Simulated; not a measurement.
# Zinc-blende MnS, size series (64 atoms): a short ab initio trajectory, part 2 of 2

Aim: follow zinc-blende MnS, size series (64 atoms) for a short time with forces from DFT, then look at structure and electrons in the last frame.

Kohn-Sham DFT, PBE, PAW (set soft_2), plane waves.

The cell: 32 Mn and 32 S. Without a Hubbard term or exact exchange, open shells on Mn are likely too delocalised. Sampling is at Γ alone, for a cell whose shortest periodic width is 11 Å.

So far. Step 2 (Dynamics started at 300 K): Over the second half of 170 fs the temperature averages 206 K with swings of 10 K r.m.s. The conserved energy stays within 0.013 meV/atom, peak to peak. From first frame to last S has the largest mean square displacement, 0.036 Å² at the end; the farthest move is 0.39 Å. The mean temperature of 206 K lies well off the 300 K of the input: without a thermostat, part of the starting kinetic energy flows into potential energy (about half from a start near a minimum).

### Step 4. Single point at the last frame

The last frame is solved once more, with the analyses that the dynamics left out.

Input file input.yaml:

```yaml
crystal:
  lattice:
    - [11.2, 0.0, 0.0]
    - [0.0, 11.2, 0.0]
    - [0.0, 0.0, 11.2]
  atoms:
    - { symbol: Mn, position: [0.9984, 0.00657, 0.99982], spin: 4.5 }
    - { symbol: S, position: [0.11455, 0.11799, 0.12539] }
    - { symbol: Mn, position: [0.01261, 0.24523, 0.25264], spin: 4.5 }
    - { symbol: S, position: [0.13265, 0.3778, 0.36781] }
    [... 54 atom lines left out ...]
    - { symbol: Mn, position: [0.48872, 0.75686, 0.73918], spin: 4.5 }
    - { symbol: S, position: [0.61835, 0.86308, 0.88251] }
    - { symbol: Mn, position: [0.74426, 0.49678, 0.74618], spin: 4.5 }
    - { symbol: S, position: [0.87465, 0.62034, 0.88035] }
    - { symbol: Mn, position: [0.74585, 0.75057, 0.50376], spin: 4.5 }
    - { symbol: S, position: [0.85954, 0.8687, 0.63779] }
magnetization:
  spin_polarized: true
kpoints:
  mp_grid: { grid: [1, 1, 1] }
hamiltonian:
  xc: pbe
scf:
  occupations: { method: gaussian, width: 0.05 }
output:
  forces: true
  stress: true
  populations: true
  dos:
    method: { smearing: { sigma: 0.1 } }
    de: 0.1
    projected: { site_lists: { Mn: [Mn], S: [S] } }
  eigenvalues: true
  write_density: true
  write_potential: true
  volumetric_format: npy
```

On the command line:

```sh
$ dft run input.yaml --threads 8 --pin off --max-ram 15872MiB --backend cpu --events-out ev --progress --plain --runs-dir out
```

Numbers of over 12 decimals in the logs are rounded to 6 here.

What it wrote:

```text
[...]
Crystal: 64 atoms, lattice volume = 1404.928 Å³
Basis set: ecut = 420 eV, 27609 PW (Γ), exchange–correlation on 150×150×150 points (8 copies of the dense FFT grid, shifted against one another)
Bands: 490, of which v1, the nominal top of the filled ones, is band 336 counted from 1 (335 counted from 0)
Symmetry: 1 space group operations
[...]
k-points: 1
[...]
Starting moments: Σ|m| = 144 μB on 32 of 64 sites
[...]
SCF iter   1: F=—  HF=-153655.425606 eV  |F-HF|=—  |Δ(HF+E_count)|=         —  Δρ=5.63e-2 (↑5.63e-2 ↓2.23e-2)  dr2=7.03e1  dr2_m=5.69e0  M=154.000 μB ∫|m|=154.001 μB  β_m=0.30  ethr=3.10e-3  ⟨swp⟩=5.5  Hψ=3380  notcnv=0  defer=68
[...]
SCF iter  18: F=-153657.286893 eV  HF=-153657.286893 eV  |F-HF|=1.47e-8  |Δ(HF+E_count)|=   1.98e-8  Δρ=5.87e-7 (↑4.24e-7 ↓5.87e-7)  dr2=2.28e-8  dr2_m=1.08e-9  M=154.000 μB ∫|m|=154.002 μB  ethr=1.49e-11  ⟨swp⟩=5.0  Hψ=4550  notcnv=0
SCF 1 converged in 18 iterations: F = -153657.286893 eV  dr2 = 2.28e-8
[...]
SCF converged after 18 iterations
Magnetization: 154.0000 μB (413.0000 up, 259.0000 down)
Absolute magnetization: 154.0013 μB (∫|ρ↑−ρ↓|, with the PAW one-centre terms)
[...]
Per-site moments (μB) at R_I (Å): [(3.937946, 0.943126), (0.097875, 0.943126), (3.987030, 0.955507), (0.099234, 0.982753), (3.976899, 0.970167), [...]
Free energy (F): -153657.286893 eV
[...]
Internal energy: -153657.215089 eV  (E = F + TS)
E sigma→0 (E₀):  -153657.250991 eV
Entropy (-TS):   -0.071803 eV (-1.122 meV/atom)
Fermi energy:    7.412951 eV
[...]
--- Forces (eV/Å), atoms counted from 1 ---
  atom   1  Mn    -0.25337505    -0.72327527    -0.35497708
  atom   2  S      0.99644875     0.21437123     0.17495354
  atom   3  Mn    -0.78531761     0.26706087     0.11431342
  atom   4  S     -0.28190313     0.01403591     0.40345398
  atom   5  Mn    -0.30171416     0.03204270    -0.05741092
  atom   6  S      0.19950797     0.14917293     0.53867609
  atom   7  Mn    -0.09300768     0.29505857    -0.43521646
  atom   8  S     -0.43059806    -0.12417718     0.16416669
  atom   9  Mn     0.28243901    -0.68655164     0.16009361
  atom  10  S     -0.75237424     0.32431274     0.38654981
  atom  11  Mn     0.31243052     0.14742786    -0.02986936
  atom  12  S     -0.28723406    -0.01374594     0.29369228
  atom  13  Mn     0.21292767     0.20974767    -0.30758956
  atom  14  S      0.46992178     0.86334385     0.38941033
[...]
atom  63  Mn    -0.24426211     0.63793415     0.04728026
  atom  64  S      0.63602135     0.43654208     0.05110900
  max |Σ_I F_I| component: 4.97e-6 eV/Å
--- Stress (GPa, compression-positive) ---
        0.186408       0.067664      -0.303536
        0.067665       0.191074      -0.226296
       -0.303536      -0.226296       0.285829
  P = ⅓ Tr σ = 0.2211 GPa (2.211 kbar)
--- Band table (eV) ---
[...]
--- Löwdin populations: 64 sites ---
  site symbol       q [e]    m [muB]
     0     Mn     13.9876     4.4113
     1      S      6.8241     0.2623
     2     Mn     13.9948     4.4436
[...]
63      S      6.8688     0.2573
  spilling = 0.008018 (of n_electrons = 672.000000)
```

Wall time 49 s (8 threads of Arm Neoverse V2, shared host); peak memory 3.6 GiB; 6.1 min of CPU time.

The program notes that the stability of the SCF solution was not settled.

The run gave:

```yaml
free_energy: -153657.2869 eV
free_energy_per_atom: -2400.8951 eV/atom
scf_cycles: 18
pressure: 0.2211 GPa
r_m_s_force_component: 0.3758 eV/Å
longest_force: 1.154 eV/Å
fermi_energy: 7.413 eV
levels_partly_filled_by_over_2_per_cent: 7
total_moment: 154 μB
absolute_moment: 154 μB
spilling_of_the_projection: 0.008018
```

Length of the force by element:

| element | coordination | atoms | mean length of the force (eV/Å) | spread | least | most |
| --- | --- | --- | --- | --- | --- | --- |
| Mn | all | 32 | 0.538 | 0.228 | 0.0688 | 0.971 |
| S | all | 32 | 0.666 | 0.248 | 0.135 | 1.15 |

Löwdin charges by element (they lack the spilled electrons, 0.084 e an atom on average):

| element | coordination | atoms | mean charge (e) | spread | least | most |
| --- | --- | --- | --- | --- | --- | --- |
| Mn | all | 32 | 1.03 | 0.0158 | 0.997 | 1.05 |
| S | all | 32 | -0.860 | 0.0178 | -0.914 | -0.824 |

Magnetic moments by element:

| element | coordination | atoms | mean moment (μB) | spread | least | most |
| --- | --- | --- | --- | --- | --- | --- |
| Mn | all | 32 | 4.05 | 0.0748 | 3.92 | 4.18 |
| S | all | 32 | 0.103 | 0.0051 | 0.0952 | 0.117 |

Density of states as counts of states in windows of 1 eV (from the Fermi level), total and the larger projections:

| from (eV) | to (eV) | total up | total down | Mn d | S p | Mn s | S s |
| --- | --- | --- | --- | --- | --- | --- | --- |
| -14 | -13 | 24.6 | 13.8 | 1.3 | 0.1 | 5.0 | 31.9 |
| -13 | -12 | 7.3 | 18.2 | 1.0 | 0.0 | 1.1 | 23.2 |
| -12 | -7 | 0.0 | 0.0 | 0.0 | 0.0 | 0.0 | 0.0 |
| -7 | -6 | 0.1 | 0.0 | 0.0 | 0.1 | 0.0 | 0.0 |
| -6 | -5 | 35.7 | 6.4 | 8.6 | 27.6 | 5.3 | 0.3 |
| -5 | -4 | 58.6 | 31.4 | 31.8 | 52.8 | 4.3 | 0.4 |
| -4 | -3 | 44.9 | 53.8 | 51.2 | 45.6 | 0.5 | 0.1 |
| -3 | -2 | 57.0 | 4.5 | 49.1 | 9.6 | 1.0 | 0.9 |
| -2 | -1 | 27.1 | 0.0 | 15.8 | 9.3 | 0.4 | 0.6 |
| -1 | 0 | 29.5 | 3.7 | 15.4 | 16.2 | 0.1 | 0.1 |
| 0 | 1 | 3.5 | 52.7 | 48.7 | 2.6 | 0.9 | 0.2 |
| 1 | 2 | 0.5 | 64.4 | 57.5 | 2.9 | 1.0 | 1.0 |
| 2 | 3 | 7.2 | 37.9 | 29.2 | 7.1 | 2.6 | 0.8 |
| 3 | 4 | 6.1 | 7.0 | 1.9 | 1.8 | 4.4 | 1.0 |
| 4 | 5 | 26.8 | 8.3 | 1.2 | 3.5 | 10.2 | 1.4 |

The stored curve holds about 417 of the 672 electrons; the rest, give or take the few that broadening carries across the Fermi level, lie in deeper levels below its range.

The levels nearest the highest filled one (over half full), pooled over k-points and spins:

| level less the highest filled one (eV) | occupation |
| --- | --- |
| -0.530 | 1 |
| -0.500 | 1 |
| -0.476 | 1 |
| -0.0402 | 0.904 |
| -0.011 | 0.683 |
| 0 | 0.566 |
| 0.0195 | 0.35 |
| 0.0283 | 0.263 |
| 0.0432 | 0.146 |
| 0.0599 | 0.063 |
| 0.0801 | 0.018 |
| 0.0946 | 0.006 |

Spin density in the ac plane at fractional y = 0.114, with atoms of S within 0.2 Å of it.

Values in e/Å³, 13 rows by 16 columns, each cell a mean:
```
0.045 0.019 0.008 0.019 0.023 0.015 0.011 0.023 0.027 0.011 0.005 0.010 0.011 0.015 0.018 0.030
0.011 0.007 0.004 0.006 0.016 0.027 0.019 0.013 0.009 0.006 0.008 0.014 0.013 0.023 0.022 0.017
0.017 0.010 0.009 0.017 0.015 0.019 0.020 0.018 0.016 0.009 0.019 0.050 0.041 0.020 0.019 0.016
0.020 0.013 0.014 0.020 0.018 0.007 0.009 0.022 0.018 0.012 0.016 0.038 0.042 0.013 0.005 0.016
0.010 0.025 0.022 0.018 0.006 0.002 0.004 0.008 0.011 0.025 0.017 0.014 0.008 0.003 0.003 0.008
0.022 0.021 0.023 0.017 0.011 0.005 0.005 0.015 0.018 0.021 0.020 0.016 0.017 0.009 0.011 0.027
0.039 0.012 0.009 0.020 0.022 0.009 0.011 0.027 0.036 0.015 0.009 0.024 0.031 0.014 0.013 0.040
0.013 0.005 0.004 0.010 0.010 0.020 0.029 0.018 0.016 0.009 0.005 0.011 0.014 0.019 0.016 0.018
0.010 0.006 0.008 0.020 0.018 0.017 0.024 0.017 0.010 0.007 0.007 0.016 0.017 0.018 0.024 0.019
0.024 0.013 0.014 0.049 0.054 0.017 0.009 0.015 0.023 0.013 0.013 0.048 0.069 0.024 0.009 0.016
0.014 0.021 0.021 0.021 0.026 0.008 0.001 0.008 0.013 0.017 0.013 0.023 0.045 0.020 0.003 0.007
0.013 0.017 0.022 0.014 0.012 0.005 0.002 0.009 0.011 0.025 0.022 0.020 0.006 0.002 0.002 0.009
0.048 0.018 0.014 0.026 0.038 0.016 0.011 0.034 0.033 0.019 0.022 0.013 0.009 0.004 0.011 0.043
```
Columns run along a (11.2 Å), rows up along c (11.2 Å). Atoms in or near the plane, at fractional coordinates: S at (0.11, 0.13), S at (0.38, 0.37), S at (0.13, 0.62), S at (0.36, 0.87), S at (0.64, 0.12), S at (0.88, 0.37), S at (0.63, 0.62), S at (0.88, 0.88).

Electrostatic potential energy in the ac plane at fractional y = 0.114, with atoms of S within 0.2 Å of it. With pseudopotentials it is smooth inside the atoms' cores, unlike the true potential.

Ten even steps from '_' (-29 eV) to '@' (11 eV), each cell a mean:
```
%%@@@@@@@@@@@@@@@@@@@@%%%%@@@@@@@@@@@@@@@@@@@@@@@@@@@@%%##%%%%%%
@@@@@@@@@@@@@@@@@@%%++----**%%@@@@@@@@@@@@@@@@@@@@%%**::..--**%%
@@@@@@@@@@@@@@@@@@**______..**@@@@@@@@@@@@@@@@@@@@##::__..__==%%
@@@@@@@@@@@@@@@@@@**..____..##@@@@@@@@@@@@@@@@@@@@%%==______++%%
@@@@@@@@@@@@@@@@@@%%**----**%%@@@@@@@@@@@@@@@@%%%%%%%%**++**%%@@
@@@@@@@@@@@@@@@@@@@@@@@@@@@@@@@@@@@@@@@@@@@@@@%%%%@@@@@@@@@@@@@@
@@@@@@@@%%%%@@@@@@@@@@@@@@@@@@@@@@@@@@%%%%%%%%%%@@@@@@@@@@@@@@@@
@@@@##==::==##@@@@@@@@@@@@@@@@@@@@@@**--..--##@@@@@@@@@@@@@@@@@@
@@%%--__..__--%%@@@@@@@@@@@@@@@@@@%%::__..__--%%@@@@@@@@@@@@@@@@
@@%%--__..__--%%@@@@@@@@@@@@@@@@@@%%--______==%%@@@@@@@@@@@@@@@@
@@@@##==::==##@@@@@@@@@@@@@@@@@@@@@@##++--++%%@@@@@@@@@@@@@@@@@@
@@@@@@@@%%@@@@@@@@@@@@@@@@@@@@@@@@@@@@@@@@@@@@@@@@@@@@@@@@@@@@%%
@@@@@@@@@@@@@@@@@@@@@@@@%%@@@@@@@@@@@@@@@@@@@@@@@@@@@@%%%%%%%%@@
@@@@@@@@@@@@@@@@@@@@##==--==##@@@@@@@@@@@@@@@@@@@@%%**::..--##@@
@@@@@@@@@@@@@@@@@@%%--______==%%@@@@@@@@@@@@@@@@@@##::__..__--%%
@@@@@@@@@@@@@@@@@@%%--______==%%@@@@@@@@@@@@@@@@@@%%--______==%%
@@@@@@@@@@@@@@@@@@%%##==--==##@@@@@@@@@@@@@@@@@@@@%%##==--++%%@@
@@@@@@@@@@@@@@%%%%%%@@@@%%@@@@@@@@@@@@@@@@@@@@%%%%%%%%@@@@@@@@@@
@@@@%%%%%%%%@@@@%%@@@@@@@@@@@@@@@@@@@@@@%%%%%%%%%%%%@@@@@@@@@@@@
@@##==....==%%@@@@@@@@@@@@@@@@@@@@@@%%==--==**%%@@@@@@@@@@@@@@@@
@@++__..____**@@@@@@@@@@@@@@@@@@@@%%==______::##@@@@@@@@@@@@@@@@
@@**..____..##@@@@@@@@@@@@@@@@@@@@%%==__..__::%%@@@@@@@@@@@@@@@@
@@%%**====##%%@@@@@@@@@@@@@@@@@@@@@@##==::--##@@@@@@@@@@@@@@@@@@
%%%%@@@@@@@@@@@@@@@@@@@@@@@@@@@@@@@@@@@@%%@@@@@@@@@@@@@@@@@@@@%%
```
Columns run along a (11.2 Å; values clipped at the 3rd and 97th percentile), rows up along c (11.2 Å). Atoms in or near the plane, at fractional coordinates: S at (0.11, 0.13), S at (0.38, 0.37), S at (0.13, 0.62), S at (0.36, 0.87), S at (0.64, 0.12), S at (0.88, 0.37), S at (0.63, 0.62), S at (0.88, 0.88).

Mean Löwdin charges: Mn +1.03, S -0.86 e (they miss 0.80 % of the electrons, so they add up to more than the cell's charge). The cell holds a total moment of 154 μB; no search proves this magnetic order the lowest. Within 0.4 eV of the Fermi level the largest share is Mn d (85 % of the projected weight).

The surroundings of S12, whose charge lies farthest from its element's mean, nearest first, numbered as they follow in the input and with coordinates relative to it.

| atom | x | y | z | distance (Å) | bonds | Löwdin charge (e) | moment (μB) | Fx | Fy | Fz (eV/Å) |
| --- | --- | --- | --- | --- | --- | --- | --- | --- | --- | --- |
| S12 | 0.00 | 0.00 | 0.00 | 0.00 | 4 | -0.91 | 0.12 | -0.29 | -0.01 | 0.29 |
| Mn29 | 1.35 | 1.46 | -1.39 | 2.42 | 4 | 1.04 | 4.12 | -0.31 | 0.15 | 0.07 |
| Mn11 | -1.50 | -1.36 | -1.45 | 2.49 | 4 | 1.05 | 4.16 | 0.31 | 0.15 | -0.03 |
| Mn7 | 1.38 | -1.54 | 1.51 | 2.56 | 4 | 1.04 | 4.16 | -0.09 | 0.30 | -0.44 |
| Mn17 | -1.54 | 1.49 | 1.50 | 2.62 | 4 | 1.05 | 4.12 | 0.53 | -0.05 | -0.31 |
| S16 | 2.66 | 0.07 | -2.84 | 3.90 | 4 | -0.87 | 0.10 | -0.22 | -0.02 | -0.39 |
| S14 | 2.53 | -3.02 | -0.11 | 3.95 | 4 | -0.86 | 0.10 | 0.47 | 0.86 | 0.39 |
| S8 | 2.84 | 0.04 | 2.75 | 3.95 | 4 | -0.87 | 0.10 | -0.43 | -0.12 | 0.16 |

The column of bonds counts only the pairs Mn-S within 3.02 Å; other neighbours, such as metal atoms beside each other in a compound, aren't counted, and periodic images can show an atom twice.

### Step 5. What came out

| Item | Value |
| --- | --- |
| mean temperature, second half | 205.6 K |
| temperature swing, second half | 10.09 K |
| slope of the conserved energy against time, by least squares | 0.0346 meV/atom/ps |
| free energy per atom | -2400.8951 eV/atom |
| density | 3.29 g/cm³ |
| pressure | 0.2211 GPa |
| r.m.s. force component | 0.3758 eV/Å |
| wall time of the 2 DFT runs | 23 min |

What this shows: Over the second half of 170 fs the temperature averages 206 K with swings of 10 K r.m.s. The conserved energy stays within 0.013 meV/atom, peak to peak. The mean temperature of 206 K lies well off the 300 K of the input: without a thermostat, part of the starting kinetic energy flows into potential energy (about half from a start near a minimum). The run spans 0.17 ps, too short for its means to be equilibrium values. With the cutoffs above, all Mn atoms have 4 and all S atoms have 4 bonded neighbours. 7 levels are partly filled, by over 2 % (at Γ alone): no clear gap opens at this level. The cell holds a total moment of 154 μB; no search proves this magnetic order the lowest.

What to keep in mind: The run was spin polarised, started with 32 parallel moments, ending at 154.0 μB in the cell; that starting order needn't be the real material's, and it bears on forces, charges and levels. The pressure of a single frame lacks the kinetic term, about 0.13 GPa here.

[Logs are printed without paths, hosts, clocks, repeated set-up lines and the standing remarks that a program may print on its own settings, such as how far it seeks lower states.]

[Hosts, paths, dates, database ids (printed as entryN), source tags and the programs' standing remarks are cut or masked in the printed files.]
